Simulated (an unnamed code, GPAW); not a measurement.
**Accuracy in the optics of Ba2P (model structure)**

Aim: to see which settings the spectrum of Ba2P (model structure) depends on. The cell was made here by substitution or stacking, whether or not such a phase is known. The cell is first relaxed with the unnamed code.

Program: GPAW 26.7.0. Level of theory: DFT, revPBE, plane-wave PAW (GPAW data sets), scalar-relativistic, RPA, optical limit. Results are calculated unless marked as measured.

This is a report of a sequence of runs, with most program output left out.

### Step 1. The structure

The cell holds 3 atoms: 2 Ba and 1 P. Its edges and angles: a = 4.290 Å, b = 4.290 Å, c = 30.186 Å, α = 90.0°, β = 90.0°, γ = 60.0°. All N replaced by P in a single layer of Ba2N. Vacuum lies along c. The height across the vacuum is the one that the program set for its solve, not the one typed.

### Step 2. Relaxation

Spectra hang on bond lengths, so the cell is first brought to its minimum.

This step: DFT, revPBE, plane-wave PAW, default files, scalar-relativistic, relaxation (unnamed code).

Input file input.yaml:

```yaml
crystal:
  lattice:
    - [4.289558081, 0.0, 0.0]
    - [2.1447790405, 3.7148662691, 0.0]
    - [0.0, 0.0, 18.9988205]
  atoms:
    - { symbol: Ba, position: [0.3333333333, 0.3333333333, 0.58402512] }
    - { symbol: Ba, position: [0.6666666667, 0.6666666667, 0.41597488] }
    - { symbol: P, position: [0.0, 0.0, 0.5] }
  periodic: [true, true, false]
kpoints:
  mp_grid: { grid: [6, 6, 1] }
scf:
  occupations: { method: fermi_dirac, width: 0.05 }
hamiltonian:
  xc: revpbe
output:
  forces: true
  stress: true
  write_density: true
  write_potential: true
  elf: true
  volumetric_format: npy
relax:
  f_tol: 0.02
  max_steps: 50
  cell: {}
```

Launch:

```console
$ dft run input.yaml --threads 1 --pin off --max-ram 4096MiB --backend cpu --events-out ev --progress --plain --runs-dir out
```

Elapsed: 37 s, on 1 thread of Arm Neoverse V1, shared host; peak memory 0.61 GiB.

With the open boundary the program solves in a cell lengthened to 30.2 Å along the normal; volumes below are of that cell.

The steps of the relaxation:

```tsv
step	energy less that of the first step (eV)	largest force component (eV/Å)	volume (Å³)
1	0.0000	1.5839	481.01
2	-0.4086	0.0979	491.45
3	-0.5407	0.0110	521.80
4	-0.6145	0.0278	566.37
5	-0.6153	0.0132	571.10
6*	-0.6178	0.0131	571.10
```

Relaxation steps marked * repeat the geometry before them on a plane-wave basis chosen anew for their cell, so energy and pressure can jump there.

Forces are held to the 12 operations that the run works with; a distortion that breaks them can't arise in this run.

```tsv
cell as run	before	after	change
a (Å)	4.290	4.674	+9.0 %
b (Å)	4.290	4.674	+9.0 %
```

The atoms that moved most (Å, along periodic axes as changes of fractional coordinates times the final cell, across vacuum about the mean position):

```tsv
atom	dx	dy	dz	length
Ba1	0.000	0.000	0.103	0.103
Ba2	0.000	0.000	-0.103	0.103
```

The relaxed structure:

```
Ba P
1.0
     4.67402    0.00000    0.00000
     2.33701    4.04782    0.00000
     0.00000    0.00000   30.18551
Ba P
2 1
Direct
  0.33333 0.33333 0.37101
  0.66667 0.66667 0.25839
  0.00000 0.00000 0.31470
```

The relaxation ends with a largest force component of 0.013 eV/Å.

### Step 3. Ground state

The self-consistent density comes first; it also tells whether there is a gap, which decides the occupations and the need for a Drude term.

This step: DFT, revPBE, plane-wave PAW (GPAW data sets), scalar-relativistic, ground state (GPAW 26.7.0).

The cell differs from the one that the last finished run ended in (c 30.186 → 18.999 Å).

Input file gs.py:

```python
from ase import Atoms
from ase.dft.bandgap import bandgap
from gpaw import GPAW, PW, FermiDirac

atoms = Atoms(['Ba', 'Ba', 'P'],
              cell=[[4.674018050727, -0.000000000029, 0.000000000000],
                    [2.337009025388, 4.047818369662, 0.000000000000],
                    [0.000000000000, 0.000000000000, 18.998820500000]],
              scaled_positions=[[0.333333333333, 0.333333333333, 0.589468373000],
                                [0.666666666667, 0.666666666667, 0.410531627000],
                                [1.000000000000, 0.000000000000, 0.500000000000]],
              pbc=[True, True, False])
atoms.calc = GPAW(mode=PW(450), xc='revPBE', kpts={'size': (6, 6, 1), 'gamma': True},
                  occupations=FermiDirac(0.05), maxiter=150, txt='gs.txt')
print('energy (eV)', atoms.get_potential_energy())
print('Fermi level (eV)', atoms.calc.get_fermi_level())
print('valence electrons', atoms.calc.get_number_of_electrons())
print('gap (eV)', bandgap(atoms.calc, output=None)[0])
print('direct gap (eV)', bandgap(atoms.calc, direct=True, output=None)[0])
atoms.calc.write('gs.gpw')
```

Launch:

```console
$ OMP_NUM_THREADS=1 python gs.py
```

This step gave:

| Item | Value |
| --- | --- |
| energy | -10.52 eV |
| Fermi energy | 0.7373 eV |
| electrons | 25 |

There are states at the Fermi level within the smearing, so the occupations stay smeared and the carriers get a Drude term.

### Step 4. Bands for the response

The response needs many more empty bands than the density does.

This step: DFT, revPBE, plane-wave PAW (GPAW data sets), scalar-relativistic, bands at fixed density (GPAW 26.7.0).

Input file nscf.py:

```python
from ase.dft.bandgap import bandgap
from gpaw import GPAW, FermiDirac

calc = GPAW('gs.gpw').fixed_density(kpts={'size': (20, 20, 1), 'gamma': True}, nbands=69, convergence={'bands': 63},
                                    occupations=FermiDirac(0.05), txt='nscf.txt')
print('gap (eV)', bandgap(calc, output=None)[0])
print('direct gap (eV)', bandgap(calc, direct=True, output=None)[0])
print('top band over the Fermi level (eV)', min(calc.get_eigenvalues(kpt=k)[62] for k in range(len(calc.get_ibz_k_points()))) - calc.get_fermi_level())
calc.write('full.gpw', mode='all')
```

Launch:

```console
$ OMP_NUM_THREADS=1 python nscf.py
```

### Step 5. Dielectric function, RPA

Transitions between filled and empty bands, summed over the zone, give the optical response, so mesh, band count and broadening shape it.

The induced potential is part of this response.

This step: DFT, revPBE, plane-wave PAW (GPAW data sets), scalar-relativistic, RPA, optical limit (GPAW 26.7.0).

Input file df.py:

```python
from gpaw.response.df import DielectricFunction

df = DielectricFunction('full.gpw', frequencies={'type': 'nonlinear', 'domega0': 0.03, 'omega2': 8},
                        ecut=30,
                        eta=0.05,
                        nbands=63,
                        truncation='2D',
                        rate=0.05,
                        txt='df.txt')
for direction in ['x', 'z']:
    df.get_polarizability(xc='RPA', direction=direction, filename=f'df_{direction}.csv')
```

Launch:

```console
$ OMP_NUM_THREADS=1 python df.py
```

The absorbance of the free sheet, E ∥ x has structure finer than the step of the table below, so its rows give means over 0.25 eV, whole bins alone (the curve runs from 0.305 to 12.9 eV). Peaks (eV: height): 2.432: 6.35, 3.179: 8.12, 3.936: 7.12, 5.173: 6.66, 6.229: 10.4.

Sum at mesh points, not converged in k. Absorbance of the free sheet, E ∥ x against photon energy; means over each step:

photon energy (eV), absorbance of the free sheet, E ∥ x (%) and a bar:
```
     0.50        3.2 #########
     0.75        1.4 ###
     1.00        0.6 
     1.25        0.6 
     1.50        0.8 #
     1.75        2.1 #####
     2.00        3.5 ##########
     2.25        4.9 ##############
     2.50        6.1 ##################
     2.75        5.4 ################
     3.00        6.6 ####################
     3.25        7.5 #######################
     3.50        6.3 ###################
     3.75        5.9 #################
     4.00        6.5 ####################
     4.25        5.9 ##################
     4.50        5.6 ################
     4.75        5.6 #################
     5.00        5.5 ################
     5.25        6.0 ##################
     5.50        6.4 ###################
     5.75        7.1 #####################
     6.00        7.3 ######################
     6.25        9.7 ##############################
     6.50        7.8 ########################
     6.75        5.9 ##################
     7.00        4.6 #############
     7.25        3.6 ##########
     7.50        3.2 #########
     7.75        2.8 #######
     8.00        2.4 ######
     8.25        2.5 ######
     8.50        2.3 ######
     8.75        2.1 #####
     9.00        2.1 #####
     9.25        2.1 #####
     9.50        2.5 ######
     9.75        2.4 ######
    10.00        2.1 #####
    10.25        2.2 #####
    10.50        2.4 ######
    10.75        2.1 #####
    11.00        1.9 ####
    11.25        1.7 ####
    11.50        1.6 ###
    11.75        1.7 ####
    12.00        1.8 ####
    12.25        1.9 ####
    12.50        1.9 ####
    12.75        2.0 #####
```

### Step 6. Fewer bands

Against step 5, at the same geometry, the band count changes.

How many empty bands does the window need?

Changes to df.py since step 5:

```diff
@@ -5,3 +5,3 @@
                         eta=0.05,
-                        nbands=63,
+                        nbands=29,
                         truncation='2D',
@@ -9,3 +9,3 @@
                         txt='df.txt')
-for direction in ['x', 'z']:
+for direction in ['x']:
     df.get_polarizability(xc='RPA', direction=direction, filename=f'df_{direction}.csv')
```

Launch:

```console
$ OMP_NUM_THREADS=1 python df.py
```

The runs together. Table of absorbance of the free sheet by photon energy; read off at these points:

```tsv
photon energy (eV)	base run (%)	fewer bands (%)
0.50	3.23	3.23
1.00	0.623	0.623
1.50	0.733	0.727
2.00	3.48	3.31
2.50	6.00	5.86
3.00	6.76	6.52
3.18	8.12	8.21
3.50	6.35	6.45
3.94	7.11	7.25
4.00	6.85	7.12
4.50	5.44	5.75
5.00	5.30	5.52
5.17	6.64	6.84
5.50	6.34	6.36
5.61	7.68	7.76
6.00	7.17	7.38
6.23	10.4	11.1
6.28	10.0	11.5
6.50	7.49	9.49
7.00	4.56	-
7.50	3.09	-
8.00	2.24	-
8.50	2.30	-
9.00	2.07	-
9.50	2.47	-
10.00	2.09	-
10.50	2.37	-
11.00	1.91	-
11.50	1.59	-
12.00	1.81	-
12.50	1.87	-
```

The most distinct maxima of the absorbance of the free sheet (base run) lie at 2.43, 3.18, 3.94, 5.17 and 6.23 eV, the highest at 6.23 eV.

### Step 7. Carrier damping, 0.4 eV

The Drude term's damping is changed.

Changes to df.py since step 6:

```diff
@@ -5,5 +5,5 @@
                         eta=0.05,
-                        nbands=29,
+                        nbands=63,
                         truncation='2D',
-                        rate=0.05,
+                        rate=0.4,
                         txt='df.txt')
```

Launch:

```console
$ OMP_NUM_THREADS=1 python df.py
```

The runs together. The absorbance of the free sheet by photon energy; read off at these points:

```tsv
photon energy (eV)	base run (%)	carrier damping, 0.4 eV (%)
0.50	3.23	-
1.00	0.623	-
1.50	0.733	1.25
2.00	3.48	3.77
2.50	6.00	6.19
3.00	6.76	6.89
3.18	8.12	8.23
3.50	6.35	6.44
3.94	7.11	7.19
4.00	6.85	6.93
4.50	5.44	5.50
5.00	5.30	5.35
5.17	6.64	6.69
5.50	6.34	6.38
5.61	7.68	7.72
6.00	7.17	7.20
6.23	10.4	10.4
6.50	7.49	7.52
7.00	4.56	4.58
7.50	3.09	3.11
8.00	2.24	2.26
8.50	2.30	2.32
9.00	2.07	2.08
9.50	2.47	2.49
10.00	2.09	2.10
10.50	2.37	2.38
11.00	1.91	1.92
11.50	1.59	1.60
12.00	1.81	1.82
12.50	1.87	1.88
```

The most distinct maxima of the absorbance of the free sheet (base run) lie at 2.43, 3.18, 3.94, 5.17 and 6.23 eV, the highest at 6.23 eV.

### Step 8. Broadening, 0.5 eV

The broadening is typed; it stands in for lifetimes and for the finite mesh, and it sets peak heights.

Changes to df.py since step 7:

```diff
@@ -4,6 +4,6 @@
                         ecut=30,
-                        eta=0.05,
+                        eta=0.5,
                         nbands=63,
                         truncation='2D',
-                        rate=0.4,
+                        rate=0.05,
                         txt='df.txt')
```

Launch:

```console
$ OMP_NUM_THREADS=1 python df.py
```

This step gave:

| Item | Value |
| --- | --- |
| strongest absorbance peak | 6.190 eV |
| peak absorbance | 6.704 % |

The absorbance of the free sheet has structure finer than the step of the table below, so its rows give means over 0.5 eV, whole bins alone (the curve runs from 0.305 to 12.9 eV). Peaks (eV: height): base run 2.43: 6.35, 3.18: 8.12, 3.94: 7.12, 5.17: 6.66, 6.23: 10.4; broadening, 0.5 eV 6.18: 6.70.

The runs together. The absorbance of the free sheet by photon energy; means over each step:

```tsv
photon energy (eV)	base run (%)	broadening, 0.5 eV (%)
1.0	0.702	1.44
1.5	1.03	1.69
2.0	3.52	2.90
2.5	5.68	4.29
3.0	6.66	5.24
3.5	6.32	5.64
4.0	6.30	5.66
4.5	5.63	5.59
5.0	5.77	5.69
5.5	6.45	6.09
6.0	7.84	6.58
6.5	7.88	6.30
7.0	4.56	5.04
7.5	3.20	3.93
8.0	2.50	3.23
8.5	2.28	2.84
9.0	2.08	2.63
9.5	2.39	2.56
10.0	2.18	2.48
10.5	2.27	2.38
11.0	1.87	2.21
11.5	1.66	2.10
12.0	1.81	2.11
12.5	1.89	2.19
```

### Step 9. Coarser mesh, 10×10×1

The spectrum is a sum over the zone, so the mesh is the first thing to converge.

This step: DFT, revPBE, plane-wave PAW (GPAW data sets), scalar-relativistic, bands at fixed density (GPAW 26.7.0).

Changes to nscf.py since step 4:

```diff
@@ -3,3 +3,3 @@
 
-calc = GPAW('gs.gpw').fixed_density(kpts={'size': (20, 20, 1), 'gamma': True}, nbands=69, convergence={'bands': 63},
+calc = GPAW('gs.gpw').fixed_density(kpts={'size': (10, 10, 1), 'gamma': True}, nbands=69, convergence={'bands': 63},
                                     occupations=FermiDirac(0.05), txt='nscf.txt')
```

Launch:

```console
$ OMP_NUM_THREADS=1 python nscf.py
```

### Step 10. Dielectric function on the coarser mesh, 10×10×1

A change of the response mesh tests the sum over the zone.

This step: DFT, revPBE, plane-wave PAW (GPAW data sets), scalar-relativistic, RPA, optical limit (GPAW 26.7.0).

Changes to df.py since step 8:

```diff
@@ -4,3 +4,3 @@
                         ecut=30,
-                        eta=0.5,
+                        eta=0.05,
                         nbands=63,
```

Launch:

```console
$ OMP_NUM_THREADS=1 python df.py
```

The sum runs over mesh points 0.16 Å⁻¹ apart with no interpolation, so peaks are partly noise of the mesh, and the Drude plasma energy, a sum over the Fermi surface, isn't converged.

The absorbance of the free sheet has structure finer than the step of the table below, so its rows give means over 0.5 eV, whole bins alone (the curve runs from 0.305 to 12.9 eV). Peaks (eV: height): base run 2.43: 6.35, 3.18: 8.12, 3.94: 7.12, 5.17: 6.66, 6.23: 10.4; dielectric function on the coarser mesh, 10×10×1 2.98: 7.99, 3.22: 9.11, 3.59: 7.19, 5.61: 8.01, 5.87: 7.91, 6.18: 11.0, 6.60: 8.24.

The runs together. Table of absorbance of the free sheet by photon energy; means over each step:

```tsv
photon energy (eV)	base run (%)	dielectric function on the coarser mesh, 10×10×1 (%)
1.0	0.702	0.778
1.5	1.03	1.07
2.0	3.52	3.50
2.5	5.68	5.65
3.0	6.66	6.68
3.5	6.32	6.34
4.0	6.30	6.30
4.5	5.63	5.70
5.0	5.77	5.66
5.5	6.45	6.31
6.0	7.84	8.09
6.5	7.88	7.80
7.0	4.56	4.60
7.5	3.20	3.03
8.0	2.50	2.61
8.5	2.28	2.17
9.0	2.08	2.17
9.5	2.39	2.38
10.0	2.18	2.11
10.5	2.27	2.30
11.0	1.87	1.96
11.5	1.66	1.56
12.0	1.81	1.82
12.5	1.89	1.87
```

### Step 11. Summary of results

**Reading.** The carriers' damping of 0.05 eV is typed, not computed; it shapes the response at the lowest energies. Spin-orbit coupling is left out although heavy atoms are present. The curves end at 13 eV, about where the summed bands run out. GPAW gives the polarisability directly, with the Coulomb interaction cut off across the sheet. GPAW's carrier term has the form −ωp²/(ω + i·rate)², which damps like twice the rate and fails at low energy, so the curves leave the lowest energies out. In the base run the sum runs over mesh points 0.08 Å⁻¹ apart with no interpolation, so peaks are partly noise of the mesh, and the Drude plasma energy, a sum over the Fermi surface, isn't converged.

[Machine, clock and banner lines and Python warnings are left out of the logs.]

[Logs are printed without paths, hosts, clocks, repeated set-up lines and the standing remarks that a program may print on its own settings, such as how far it seeks lower states.]

[Hosts, paths, dates, database ids (printed as entryN), source tags and the programs' standing remarks are cut or masked in the printed files.]
